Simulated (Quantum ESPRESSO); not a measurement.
# Bands by layer and vacuum level of monolayer H-MoTe2, strain +4 %, part 3 of 4

Aim: the bands that angle-resolved photoemission would see on monolayer H-MoTe2, strain +4 %, and the vacuum level. Spin–orbit coupling is left out of the bands unless a step names it.

Quantum ESPRESSO 7.5; DFT, PBEsol, plane waves, ultrasoft GBRV pseudopotentials, scalar-relativistic.

So far, gap on the k-mesh (eV): step 3 (relaxation) 0.830.

### 4. Self-consistent run

The self-consistent run comes first.

scf.in

```
&control
  calculation = 'scf'
  prefix = 'pes'
  outdir = './tmp'
  pseudo_dir = './pp'
  tprnfor = .true.
/
&system
  ibrav = 0
  nat = 3
  ntyp = 2
  ecutwfc = 40.0
  ecutrho = 200.0
  occupations = 'smearing'
  nbnd = 21
  smearing = 'fd'
  degauss = 0.00147
/
&electrons
  conv_thr = 1.8e-08
  mixing_beta = 0.3
  electron_maxstep = 120
  mixing_mode = 'local-TF'
/
ATOMIC_SPECIES
Te 127.6000 te_pbesol_v1.uspp.F.UPF
Mo 95.9500 mo_pbesol_v1.uspp.F.UPF
CELL_PARAMETERS angstrom
 3.658928070 0.000000000 0.000000000
 -1.829464040 3.168723180 0.000000000
 0.000000000 0.000000000 18.605188220
ATOMIC_POSITIONS crystal
Te 0.666666670 0.333333330 0.593794230
Mo 0.333333330 0.666666670 0.500000000
Te 0.666666670 0.333333330 0.406205770
K_POINTS automatic
12 12 1 0 0 0
```

On the command line:

```bash
$ OMP_NUM_THREADS=1 mpirun -n 4 pw.x -nk 4 -in scf.in > scf.out
```

What it wrote:

```text
[banner, memory and clock lines left out]
Program PWSCF v.7.5 starts

          URL

     Message from routine setup:
     using ibrav=0 with symmetry is DISCOURAGED, use correct ibrav instead

     G-vector sticks info

     bravais-lattice index     =            0
     lattice parameter (alat)  =       6.9144  a.u.
     unit-cell volume          =    1455.6898 (a.u.)^3
     number of atoms/cell      =            3
     number of atomic types    =            2
     number of electrons       =        26.00
     number of Kohn-Sham states=           21
     kinetic-energy cutoff     =      40.0000  Ry
     charge density cutoff     =     200.0000  Ry
     scf convergence threshold =      1.8E-08
     mixing beta               =       0.3000
     number of iterations used =            8  local-TF  mixing
     Exchange-correlation= SLA  PW   PSX  PSC
                           (   1   4  10   8   0   0   0)

     celldm(1)=   6.914372  celldm(2)=   0.000000  celldm(3)=   0.000000
     celldm(4)=   0.000000  celldm(5)=   0.000000  celldm(6)=   0.000000

     crystal axes: (cart. coord. in units of alat)
               a(1) = (   1.000000   0.000000   0.000000 )
               a(2) = (  -0.500000   0.866025   0.000000 )
               a(3) = (   0.000000   0.000000   5.084874 )

     reciprocal axes: (cart. coord. in units 2 pi/alat)
               b(1) = (  1.000000  0.577351 -0.000000 )
               b(2) = (  0.000000  1.154701  0.000000 )
               b(3) = (  0.000000 -0.000000  0.196662 )

     PseudoPot. # 1 for Te read from file:
     ./pp/te_pbesol_v1.uspp.F.UPF
     Pseudo is Ultrasoft + core correction, Zval =  6.0
     Generated by new atomic code, or converted to UPF format
     Using radial grid of  891 points,  5 beta functions with:
                l(1) =   0
                l(2) =   0
                l(3) =   1
                l(4) =   1
                l(5) =   2
     Q(r) pseudized with  6 coefficients,  rinner =    1.800   1.800   1.800
                                                       1.800   1.800

     PseudoPot. # 2 for Mo read from file:
     ./pp/mo_pbesol_v1.uspp.F.UPF
     Pseudo is Ultrasoft + core correction, Zval = 14.0
     Generated by new atomic code, or converted to UPF format
     Using radial grid of  889 points,  6 beta functions with:
                l(1) =   0
                l(2) =   0
                l(3) =   1
                l(4) =   1
                l(5) =   2
                l(6) =   2
     Q(r) pseudized with  6 coefficients,  rinner =    1.000   1.000   1.000
                                                       1.000   1.000

     atomic species   valence    mass     pseudopotential
     Te                6.00   127.60000     Te( 1.00)
     Mo               14.00    95.95000     Mo( 1.00)

     12 Sym. Ops. (no inversion) found

   Cartesian axes

     site n.     atom                  positions (alat units)
         1        Te     tau(   1) = (   0.5000000   0.2886750   3.0193688  )
         2        Mo     tau(   2) = (  -0.0000000   0.5773500   2.5424370  )
         3        Te     tau(   3) = (   0.5000000   0.2886750   2.0655052  )

     number of k points=    19  Fermi-Dirac smearing, width (Ry)=  0.0015
                       cart. coord. in units 2pi/alat
        k(    1) = (   0.0000000   0.0000000   0.0000000), wk =   0.0138889
        k(    2) = (   0.0000000   0.0962251   0.0000000), wk =   0.0833333
        k(    3) = (   0.0000000   0.1924502   0.0000000), wk =   0.0833333
        k(    4) = (   0.0000000   0.2886753   0.0000000), wk =   0.0833333
        k(    5) = (   0.0000000   0.3849004   0.0000000), wk =   0.0833333
        k(    6) = (   0.0000000   0.4811254   0.0000000), wk =   0.0833333
        k(    7) = (   0.0000000  -0.5773505   0.0000000), wk =   0.0416667
        k(    8) = (   0.0833333   0.1443376   0.0000000), wk =   0.0833333
        k(    9) = (   0.0833333   0.2405627   0.0000000), wk =   0.1666667
        k(   10) = (   0.0833333   0.3367878   0.0000000), wk =   0.1666667
        k(   11) = (   0.0833333   0.4330129   0.0000000), wk =   0.1666667
        k(   12) = (   0.0833333   0.5292380   0.0000000), wk =   0.1666667
        k(   13) = (   0.1666667   0.2886753   0.0000000), wk =   0.0833333
        k(   14) = (   0.1666667   0.3849004   0.0000000), wk =   0.1666667
        k(   15) = (   0.1666667   0.4811254   0.0000000), wk =   0.1666667
        k(   16) = (   0.1666667   0.5773505   0.0000000), wk =   0.0833333
        k(   17) = (   0.2500000   0.4330129   0.0000000), wk =   0.0833333
        k(   18) = (   0.2500000   0.5292380   0.0000000), wk =   0.1666667
        k(   19) = (   0.3333333   0.5773505   0.0000000), wk =   0.0277778

     Dense  grid:    69615 G-vectors     FFT dimensions: (  32,  32, 160)

     Smooth grid:    49545 G-vectors     FFT dimensions: (  27,  27, 144)

     Initial potential from superposition of free atoms

     starting charge      25.9986, renormalised to      26.0000

     negative rho (up, down):  2.436E-03 0.000E+00
     Starting wfcs are   21 randomized atomic wfcs

     per-process dynamical memory:    57.0 Mb

     Self-consistent Calculation

     iteration #  1     ecut=    40.00 Ry     beta= 0.30
     Davidson diagonalization with overlap
     ethr =  1.00E-02,  avg # of iterations =  6.2

     negative rho (up, down):  1.293E-03 0.000E+00

     total energy              =    -192.26438891 Ry
     estimated scf accuracy    <       0.43833641 Ry

     iteration #  2     ecut=    40.00 Ry     beta= 0.30
     Davidson diagonalization with overlap
     ethr =  1.69E-03,  avg # of iterations =  1.1

     negative rho (up, down):  4.134E-04 0.000E+00

     total energy              =    -192.24765180 Ry
     estimated scf accuracy    <       0.16364335 Ry

     iteration #  3     ecut=    40.00 Ry     beta= 0.30
     Davidson diagonalization with overlap
     ethr =  6.29E-04,  avg # of iterations =  2.6

     negative rho (up, down):  9.306E-05 0.000E+00

     total energy              =    -192.24816826 Ry
     estimated scf accuracy    <       0.03043779 Ry

     iteration #  4     ecut=    40.00 Ry     beta= 0.30
     Davidson diagonalization with overlap
     ethr =  1.17E-04,  avg # of iterations =  6.2

     negative rho (up, down):  3.229E-05 0.000E+00

     total energy              =    -192.24806353 Ry
     estimated scf accuracy    <       0.00693853 Ry

     iteration #  5     ecut=    40.00 Ry     beta= 0.30
     Davidson diagonalization with overlap
     ethr =  2.67E-05,  avg # of iterations =  4.2

     negative rho (up, down):  4.033E-05 0.000E+00

     total energy              =    -192.24823423 Ry
     estimated scf accuracy    <       0.00368340 Ry

     iteration #  6     ecut=    40.00 Ry     beta= 0.30
     Davidson diagonalization with overlap
     ethr =  1.42E-05,  avg # of iterations =  5.8

     negative rho (up, down):  4.338E-05 0.000E+00

     total energy              =    -192.24847105 Ry
     estimated scf accuracy    <       0.00143384 Ry

     iteration #  7     ecut=    40.00 Ry     beta= 0.30
     Davidson diagonalization with overlap
     ethr =  5.51E-06,  avg # of iterations =  2.4

     negative rho (up, down):  1.299E-03 0.000E+00

     total energy              =    -192.24843689 Ry
     estimated scf accuracy    <       0.00109600 Ry

     iteration #  8     ecut=    40.00 Ry     beta= 0.30
     Davidson diagonalization with overlap
     ethr =  4.22E-06,  avg # of iterations =  4.7

     negative rho (up, down):  1.160E-03 0.000E+00

     total energy              =    -192.24854528 Ry
     estimated scf accuracy    <       0.00053834 Ry

     iteration #  9     ecut=    40.00 Ry     beta= 0.30
     Davidson diagonalization with overlap
     ethr =  2.07E-06,  avg # of iterations =  1.2

     negative rho (up, down):  2.510E-03 0.000E+00

     total energy              =    -192.24857245 Ry
     estimated scf accuracy    <       0.00028754 Ry

     iteration # 10     ecut=    40.00 Ry     beta= 0.30
     Davidson diagonalization with overlap
     ethr =  1.11E-06,  avg # of iterations =  4.8

     negative rho (up, down):  2.301E-03 0.000E+00

     total energy              =    -192.24862094 Ry
     estimated scf accuracy    <       0.00001286 Ry

     iteration # 11     ecut=    40.00 Ry     beta= 0.30
     Davidson diagonalization with overlap
     ethr =  4.94E-08,  avg # of iterations =  1.9

     negative rho (up, down):  2.387E-03 0.000E+00

     total energy              =    -192.24862655 Ry
     estimated scf accuracy    <       0.00000662 Ry

     iteration # 12     ecut=    40.00 Ry     beta= 0.30
     Davidson diagonalization with overlap
     ethr =  2.55E-08,  avg # of iterations =  1.4

     negative rho (up, down):  2.404E-03 0.000E+00

     total energy              =    -192.24862743 Ry
     estimated scf accuracy    <       0.00000033 Ry

     iteration # 13     ecut=    40.00 Ry     beta= 0.30
     Davidson diagonalization with overlap
     ethr =  1.25E-09,  avg # of iterations =  2.4

     negative rho (up, down):  2.423E-03 0.000E+00

     total energy              =    -192.24862749 Ry
     estimated scf accuracy    <       0.00000019 Ry

     iteration # 14     ecut=    40.00 Ry     beta= 0.30
     Davidson diagonalization with overlap
     ethr =  7.27E-10,  avg # of iterations =  2.0

     negative rho (up, down):  2.425E-03 0.000E+00

     End of self-consistent calculation

          k = 0.0000 0.0000 0.0000 (  6089 PWs)   bands (ev):

   -60.6092 -34.7207 -34.6979 -34.6979 -12.2969 -11.2220  -4.6888  -1.8249
    -1.8249  -1.1944  -0.9916  -0.9916  -0.0369   2.8702   2.8702   3.1808
     3.1808   4.1774   4.7064   5.0715   5.8280

          k = 0.0000 0.0962 0.0000 (  6140 PWs)   bands (ev):

   -60.6088 -34.7195 -34.7038 -34.6993 -12.2137 -11.1677  -4.5971  -2.0262
    -1.7550  -1.5662  -1.1112  -0.7118  -0.0722   2.5380   2.7218   2.9710
     2.9947   4.3243   4.8147   5.2988   6.1491

          k = 0.0000 0.1925 0.0000 (  6176 PWs)   bands (ev):

   -60.6078 -34.7199 -34.7161 -34.7031 -11.9739 -11.0116  -4.3459  -2.5497
    -2.0819  -1.5560  -1.4023  -0.6057  -0.2279   2.0431   2.1333   2.5604
     3.1988   4.6339   5.1245   5.6302   6.8162

          k = 0.0000 0.2887 0.0000 (  6208 PWs)   bands (ev):

   -60.6064 -34.7418 -34.7115 -34.7082 -11.6093 -10.7764  -4.0571  -3.1900
    -2.6972  -1.7407  -1.2614  -0.8138  -0.5305   1.6722   2.0753   2.2344
     3.4250   5.0873   5.6089   5.9914   6.7053

          k = 0.0000 0.3849 0.0000 (  6228 PWs)   bands (ev):

   -60.6050 -34.7635 -34.7134 -34.7068 -11.1848 -10.5082  -4.2783  -3.3747
    -3.3600  -2.0329  -1.0581  -0.9317  -0.7494   1.5888   1.6604   2.6713
     3.5805   5.3181   5.8406   6.1186   6.5416

          k = 0.0000 0.4811 0.0000 (  6212 PWs)   bands (ev):

   -60.6039 -34.7793 -34.7171 -34.7034 -10.8166 -10.2832  -4.8202  -3.8849
    -3.2451  -2.2255  -1.1946  -0.6852  -0.6580   1.3787   1.5982   3.1140
     3.6608   4.3817   6.0200   6.3080   6.8793

          k = 0.0000-0.5774 0.0000 (  6202 PWs)   bands (ev):

   -60.6035 -34.7851 -34.7185 -34.7022 -10.6642 -10.1929  -5.0512  -4.0856
    -3.2072  -2.2923  -1.2350  -0.5722  -0.5479   1.2765   1.6025   3.3002
     3.6844   3.9563   5.9558   6.5352   6.8775

          k = 0.0833 0.1443 0.0000 (  6179 PWs)   bands (ev):

   -60.6081 -34.7172 -34.7145 -34.7022 -12.0522 -11.0624  -4.4246  -2.3775
    -1.9002  -1.6321  -1.3999  -0.5314  -0.1673   2.1600   2.2322   2.6295
     3.1432   4.5418   5.0244   5.5580   6.7263

          k = 0.0833 0.2406 0.0000 (  6200 PWs)   bands (ev):

[...]
3.3614   4.9301   5.4271   5.9244   7.2796

          k = 0.0833 0.3368 0.0000 (  6210 PWs)   bands (ev):

[...]
3.5084   5.4441   5.9751   6.2313   6.5094

          k = 0.0833 0.4330 0.0000 (  6250 PWs)   bands (ev):

[...]
3.5488   5.0134   6.2170   6.4373   6.9731

          k = 0.0833 0.5292 0.0000 (  6234 PWs)   bands (ev):

[...]
3.4815   4.2292   6.5753   6.7650   7.0351

          k = 0.1667 0.2887 0.0000 (  6227 PWs)   bands (ev):

[...]
3.4907   5.4012   5.9049   6.3637   6.9684

          k = 0.1667 0.3849 0.0000 (  6239 PWs)   bands (ev):

[...]
3.5535   5.7171   6.2486   6.4724   6.9875

          k = 0.1667 0.4811 0.0000 (  6248 PWs)   bands (ev):

[...]
3.5983   4.8597   6.8311   6.9073   7.2598

          k = 0.1667 0.5774 0.0000 (  6245 PWs)   bands (ev):

   -60.6032 -34.7782 -34.7317 -34.7011 -10.5588 -10.1145  -4.7395  -4.1102
    -3.1434  -2.5030  -2.0315  -1.2582  -0.1911   1.2011   1.8931   2.6072
     3.6219   4.4206   7.0047   7.0624   7.5244

          k = 0.2500 0.4330 0.0000 (  6249 PWs)   bands (ev):

   -60.6035 -34.7694 -34.7344 -34.7022 -10.7016 -10.1971  -4.3612  -3.8592
    -3.0315  -2.5985  -2.5013  -1.0908  -0.3081   1.3371   1.7371   2.2399
     3.6679   5.3818   6.3707   6.9598   7.0103

          k = 0.2500 0.5292 0.0000 (  6238 PWs)   bands (ev):

   -60.6030 -34.7708 -34.7428 -34.7005 -10.4976 -10.0676  -4.3858  -4.1305
    -3.1609  -2.7532  -2.5919  -1.3083  -0.1085   1.0556   2.1465   2.2481
     3.8029   4.8532   5.9660   7.2782   7.8002

          k = 0.3333 0.5774 0.0000 (  6213 PWs)   bands (ev):

   -60.6028 -34.7654 -34.7517 -34.6999 -10.4244 -10.0183  -4.2093  -4.0825
    -3.5623  -2.8752  -2.5993  -1.3993   0.0335   0.8653   2.1516   2.4023
     3.9109   5.0024   5.3384   7.5228   8.3611

     the Fermi energy is     0.4317 ev

!    total energy              =    -192.24862752 Ry
     estimated scf accuracy    <       0.00000001 Ry
     smearing contrib. (-TS)   =      -0.00000000 Ry
     internal energy E=F+TS    =    -192.24862752 Ry

     The total energy is F=E-TS. E is the sum of the following terms:
     one-electron contribution =    -736.39110804 Ry
     hartree contribution      =     369.32889049 Ry
     xc contribution           =     -47.90880066 Ry
     ewald contribution        =     222.72239069 Ry

     convergence has been achieved in  14 iterations

     negative rho (up, down):  2.425E-03 0.000E+00

     Forces acting on atoms (cartesian axes, Ry/au):

     atom    1 type  1   force =     0.00000000    0.00000000    0.00288503
     atom    2 type  2   force =    -0.00000000    0.00000000    0.00000000
     atom    3 type  1   force =    -0.00000000    0.00000000   -0.00288503

     Total force =     0.004080     Total SCF correction =     0.000025

     XML data file, charge density, pseudopotentials, collected wavefunctions

                                        0.00s GPU  (     309 calls)
```

Elapsed: 30 s, on 4 MPI ranks of Intel Xeon at 2.70GHz, shared host.

This step gave:

```yaml
free_energy: -2615.6758 eV
fermi_energy: 0.4317 eV
gap_on_the_k_mesh: 0.8319 eV
```

### 5. Planar potential and vacuum level

pp.x writes the bare plus Hartree potential and average.x takes its planar mean, whose flat part in the vacuum is the vacuum level.

pp.in

```
&inputpp
  prefix = 'pes'
  outdir = './tmp'
  filplot = 'v.dat'
  plot_num = 11
/
```

average.in

```
1
v.dat
1.0
400
3
3.779
```

On the command line:

```bash
$ OMP_NUM_THREADS=1 pp.x -in pp.in > pp.out
$ OMP_NUM_THREADS=1 average.x < average.in > average.out
```

What it wrote:

```text
[banner, memory and clock lines left out]
Program POST-PROC v.7.5 starts

          URL

     ./tmp/pes.save/

     IMPORTANT: XC functional enforced from input :
     Exchange-correlation= PBESOL
                           (   1   4  10   8   0   0   0)
     Any further DFT definition will be discarded
     Please, verify this is what you really want

     G-vector sticks info

     negative rho (up, down):  2.425E-03 0.000E+00

     Calling punch_plot, plot_num =  11
     Writing data to file  v.dat
     Message from routine chdens:
     namelist plot not found or invalid, exiting
```

It took 4.5 s on 1 MPI rank.

This step gave:

| Property | Result |
| --- | --- |
| ionisation potential, upper face | 5.123 eV |
| upper vacuum level less the lowest empty level (Kohn–Sham affinity) | 4.291 eV |
| ionisation potential, lower face | 5.123 eV |

From the valence-band maximum. The planar mean, electrostatic potential by z:

| z (Å) | planar mean, electrostatic potential (eV) |
| --- | --- |
| 0.0 | 5.12 |
| 0.5 | 5.12 |
| 1.0 | 5.12 |
| 1.5 | 5.12 |
| 2.0 | 5.12 |
| 2.5 | 5.12 |
| 3.0 | 5.12 |
| 3.5 | 5.12 |
| 4.0 | 5.12 |
| 4.5 | 5.11 |
| 5.0 | 5.07 |
| 5.5 | 4.92 |
| 6.0 | 4.32 |
| 6.5 | 1.94 |
| 7.0 | 8.38 |
| 7.5 | 20.7 |
| 8.0 | 11.4 |
| 8.5 | -3.77 |
| 9.0 | -15.0 |
| 9.5 | -17.5 |
| 10.0 | -5.39 |
| 10.5 | 7.35 |
| 11.0 | 20.7 |
| 11.5 | 11.9 |
| 12.0 | 1.39 |
| 12.5 | 4.04 |
| 13.0 | 4.85 |
| 13.5 | 5.05 |
| 14.0 | 5.10 |
| 14.5 | 5.12 |
| 15.0 | 5.12 |
| 15.5 | 5.12 |
| 16.0 | 5.12 |
| 16.5 | 5.12 |
| 17.0 | 5.12 |
| 17.5 | 5.12 |
| 18.0 | 5.12 |
| 18.5 | 5.12 |

(Part 3 of 4 ends here.)

[Logs are printed without paths, hosts, clocks, repeated set-up lines and the standing remarks that a program may print on its own settings, such as how far it seeks lower states.]

[Hosts, paths, dates, database ids (printed as entryN), source tags and the programs' standing remarks are cut or masked in the printed files.]

[Maps of the electrostatic potential energy from the unnamed code leave out the sawtooth potential of an applied field or a dipole correction, so their vacuum need not be flat; work functions include it.]
